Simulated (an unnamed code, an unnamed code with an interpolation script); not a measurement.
# ZnGeP2 (I-42d): what limits a Wannier interpolation of GW, part 2 of 2

Aim: vary the Wannier model and the GW settings for ZnGeP2 (I-42d) and see what the interpolated bands lose.

unnamed code; maximally localised Wannier functions, LDA, plane waves, PAW; PAW set soft_1. Known limits of the many-body steps: not at the basis limit; mesh may overstate the screening; no spin-orbit coupling; coarse k mesh.

So far. Step 3 (Wannier model on 4×4×4): Near the gap the model misses directly solved bands by 31.3 meV r.m.s. and by 235 meV at most in the window tested. This tests the starting bands, not the corrections carried with them. Step 5 (G0W0: 4×4×4 mesh, 669 empty bands, screening to 150 eV …): The G0W0 gap on the mesh is 1.964 eV.

The database entry behind the starting cell differs from later determinations by our own check (c about 0.5 % long), so it need not match the best structure at ambient conditions.

## 6. G0W0: 2×2×2 mesh, 669 empty bands, screening to 150 eV, PAW set soft_1 files

Level of this step: G0W0 on LDA, plane waves, PAW; PAW set soft_1 (unnamed code).

input.yaml

```yaml
crystal:
  lattice:
    - [-2.73, 2.73, 5.38]
    - [2.73, -2.73, 5.38]
    - [2.73, 2.73, -5.38]
  atoms:
    - { symbol: Zn, position: [0.0, 0.0, 0.0] }
    - { symbol: Zn, position: [0.75, 0.25, 0.5] }
    - { symbol: Ge, position: [0.5, 0.5, 0.0] }
    - { symbol: Ge, position: [0.25, 0.75, 0.5] }
    - { symbol: P, position: [0.375, 0.389, 0.514] }
    - { symbol: P, position: [0.611, 0.125, 0.986] }
    - { symbol: P, position: [0.875, 0.861, 0.486] }
    - { symbol: P, position: [0.139, 0.625, 0.014] }
kpoints:
  mp_grid: { grid: [2, 2, 2] }
hamiltonian:
  xc: lda
  pseudopotentials: { kind: paw, paw: { folder: soft_1 }, xc_functional: pbe }
scf:
  occupations: { method: fixed }
gw:
  n_empty_bands: 669
  ecut_chi: 150.0
  qp_bands: [v22, c8]
  screening: { model: contour_deformation }
```

Started as:

```bash
$ dft run input.yaml --threads 3 --pin off --max-ram 92160MiB --backend cuda --events-out ev --progress --plain --runs-dir out --devices 1 --max-vram 13GiB
```

Numbers of over 12 decimals in the logs are rounded to 6 here.

Output:

```text
GPUs: using 1 of 1 available (devices: 1).
[...]
concurrent solve slots: 2 of 3 are kept, ahead of what memory takes: no pass of the eigensolver takes more rounds on 2
[...]
GPU FFT provider: cuFFT
GPU libraries: cuBLAS 13.8.2, cuFFT 12.4.0, cuSOLVER 12.3.4
Crystal: 8 atoms, lattice volume = 160.386 Å³
Basis set: ecut = 420 eV, 3081 PW (Γ)
[...]
0    22      0.2186   -49.6326     9.8879   -38.6248  0.6649    -0.9676    -0.9013  root
[...]
3    41      9.3956    -7.3805    -4.4477   -12.0921  0.7634     9.6605     9.6596  root
     3    42      9.3956    -7.3805    -4.4477   -12.0921  0.7634     9.6605     9.6596  root
     3    43     10.5391    -7.9655    -4.8102   -13.0457  0.7517    10.8108    10.8091  root
     3    44     10.5391    -7.9655    -4.8102   -13.0457  0.7517    10.8108    10.8091  root
[key lines of the parts left out:]
SCF converged after 9 iterations
Free energy (F): -17828.974365 eV
Fermi energy:    6.988496 eV
```

Run time: 14 s. Hardware: 1 × NVIDIA H100 80GB HBM3 (shared by 6 runs) with 3 threads of AMD EPYC 7R13 (Zen 3), shared host; peak memory 1.5 GiB; 17 s of CPU time.

The G0W0 gap on the mesh is 1.826 eV.

## 7. G0W0: 4×4×4 mesh, 310 empty bands, screening to 90 eV, PAW set soft_1 files

input.yaml: that of step 6 with these lines changed.

```diff
@@ -15,3 +15,3 @@
 kpoints:
-  mp_grid: { grid: [2, 2, 2] }
+  mp_grid: { grid: [4, 4, 4] }
 hamiltonian:
@@ -22,4 +22,4 @@
 gw:
-  n_empty_bands: 669
-  ecut_chi: 150.0
+  n_empty_bands: 310
+  ecut_chi: 90
   qp_bands: [v22, c8]
```

Output:

```text
GPUs: using 1 of 1 available (devices: 1).
[...]
GPU FFT provider: cuFFT
GPU libraries: cuBLAS 13.8.2, cuFFT 12.4.0, cuSOLVER 12.3.4
Crystal: 8 atoms, lattice volume = 160.386 Å³
Basis set: ecut = 420 eV, 3081 PW (Γ)
Bands: 44, of which v1, the nominal top of the filled ones, is band 36 counted from 1 (35 counted from 0)
Symmetry: 8 space group operations
[...]
k-points: 13 of 64 (time reversal used)
[...]
11    20      0.1187   -48.7885     9.5182   -37.9317  0.6683    -1.2872    -1.2199  root ?
[...]
12    41      9.3915    -7.6077    -4.0255   -12.0991  0.7754     9.8612     9.8574  root
    12    42      9.3915    -7.6077    -4.0255   -12.0991  0.7754     9.8612     9.8574  root
    12    43     10.5301    -8.1216    -4.4499   -13.0559  0.7577    11.0201    11.0144  root
    12    44     10.5301    -8.1216    -4.4499   -13.0559  0.7577    11.0201    11.0144  root
[key lines of the parts left out:]
SCF converged after 9 iterations
Free energy (F): -17829.358299 eV
Fermi energy:    6.963724 eV
```

Wall time 48 s (1 × NVIDIA H100 80GB HBM3 (shared by 6 runs) with 3 threads); peak memory 1.6 GiB; 79 s of CPU time.

The G0W0 gap on the mesh is 1.886 eV.

## 8. G0W0: 4×4×4 mesh, 669 empty bands, screening to 150 eV, plasmon pole, PAW set soft_1 files

input.yaml: that of step 7 with these lines changed.

```diff
@@ -22,5 +22,5 @@
 gw:
-  n_empty_bands: 310
-  ecut_chi: 90
+  n_empty_bands: 669
+  ecut_chi: 150.0
   qp_bands: [v22, c8]
-  screening: { model: contour_deformation }
+  screening: { model: godby_needs }
```

Output:

```text
GPUs: using 1 of 1 available (devices: 1).
[...]
GPU FFT provider: cuFFT
GPU libraries: cuBLAS 13.8.2, cuFFT 12.4.0, cuSOLVER 12.3.4
Crystal: 8 atoms, lattice volume = 160.386 Å³
Basis set: ecut = 420 eV, 3081 PW (Γ)
Bands: 44, of which v1, the nominal top of the filled ones, is band 36 counted from 1 (35 counted from 0)
Symmetry: 8 space group operations
[...]
k-points: 13 of 64 (time reversal used)
[...]
0    22      0.2130   -49.4666     9.7446   -38.5246  0.6944    -1.0059    -0.9845  root
[...]
12    41      9.3915    -7.6077    -4.1341   -12.0991  0.7938     9.7497     9.7488  root
    12    42      9.3915    -7.6077    -4.1341   -12.0991  0.7938     9.7497     9.7488  root
    12    43     10.5301    -8.1216    -4.5641   -13.0559  0.7844    10.9013    10.9002  root
    12    44     10.5301    -8.1216    -4.5641   -13.0559  0.7844    10.9013    10.9002  root
[key lines of the parts left out:]
SCF converged after 9 iterations
Free energy (F): -17829.358299 eV
Fermi energy:    6.963724 eV
```

Run time: 6.7 min. Hardware: 1 × NVIDIA H100 80GB HBM3 (shared by 6 runs) with 3 threads; peak memory 6.3 GiB.

The G0W0 gap on the mesh is 1.925 eV.

## 9. Interpolated results

Times are wall times on 1 × NVIDIA H100 80GB HBM3 (shared by 6 runs) with 3 threads of AMD EPYC 7R13 (Zen 3), shared host, good to a factor of about two.

```csv
GW mesh,empty bands,cutoff (eV),frequency,gap on mesh (eV),gap over zone (eV),direct gap (eV),valence width (eV),GW time
4×4×4,669,150,contour deformation,1.964,1.816,1.964,9.391,2.7 min
2×2×2,669,150,contour deformation,1.826,1.730,1.847,9.381,14 s
4×4×4,310,90,contour deformation,1.886,1.767,1.886,9.356,48 s
4×4×4,669,150,plasmon pole,1.925,1.805,1.925,9.423,6.7 min
```

## 10. What came out

* 4×4×4 mesh, 669 empty bands, screening to 150 eV, PAW set soft_1 files: 1.82 eV
* 2×2×2 mesh, 669 empty bands, screening to 150 eV, PAW set soft_1 files: 1.73 eV
* 4×4×4 mesh, 310 empty bands, screening to 90 eV, PAW set soft_1 files: 1.77 eV
* 4×4×4 mesh, 669 empty bands, screening to 150 eV, plasmon pole, PAW set soft_1 files: 1.80 eV

What this shows: The largest change, −0.09 eV in the gap over the zone, comes with 2×2×2 mesh, 669 empty bands, screening to 150 eV, PAW set soft_1 files. The first run is a reference, not a converged one, and where a row moves several settings no single cause can be named. Rows on another GW mesh add that mesh's corrections to the bands of the one model. Coarser Wannier mesh (4×4×4): the miss near the gap goes from 5 (the model on 8×8×8) to 31 meV and the total spread from 106 to 86.0 Å². With 2×2×2 mesh, 669 empty bands, screening to 150 eV, PAW set soft_1 files the gap over the zone moves by −0.09 eV and that on the mesh by −0.14 eV. With 4×4×4 mesh, 310 empty bands, screening to 90 eV, PAW set soft_1 files the gap over the zone moves by −0.05 eV and that on the mesh by −0.08 eV. With 4×4×4 mesh, 669 empty bands, screening to 150 eV, plasmon pole, PAW set soft_1 files the gap over the zone moves by −0.01 eV and that on the mesh by −0.04 eV. Gaps over the zone and on the mesh differ where an edge lies off the mesh, or where a GW run starts from another density: the starting gap over the zone is 1.209 eV, on the GW meshes it is 1.240 eV and 1.225 eV. The many-body steps are scalar-relativistic: spin-orbit coupling is not in them.

[Paths, hosts, dates, memory and timing lines, banners, echoed tables and standing remarks are left out of the program output.]

[Logs are printed without paths, hosts, clocks, repeated set-up lines and the standing remarks that a program may print on its own settings, such as how far it seeks lower states.]

[Runs of the session that timed out or met a known fault of the program may be left out.]

[Hosts, paths, dates, database ids (printed as entryN), source tags and the programs' standing remarks are cut or masked in the printed files.]
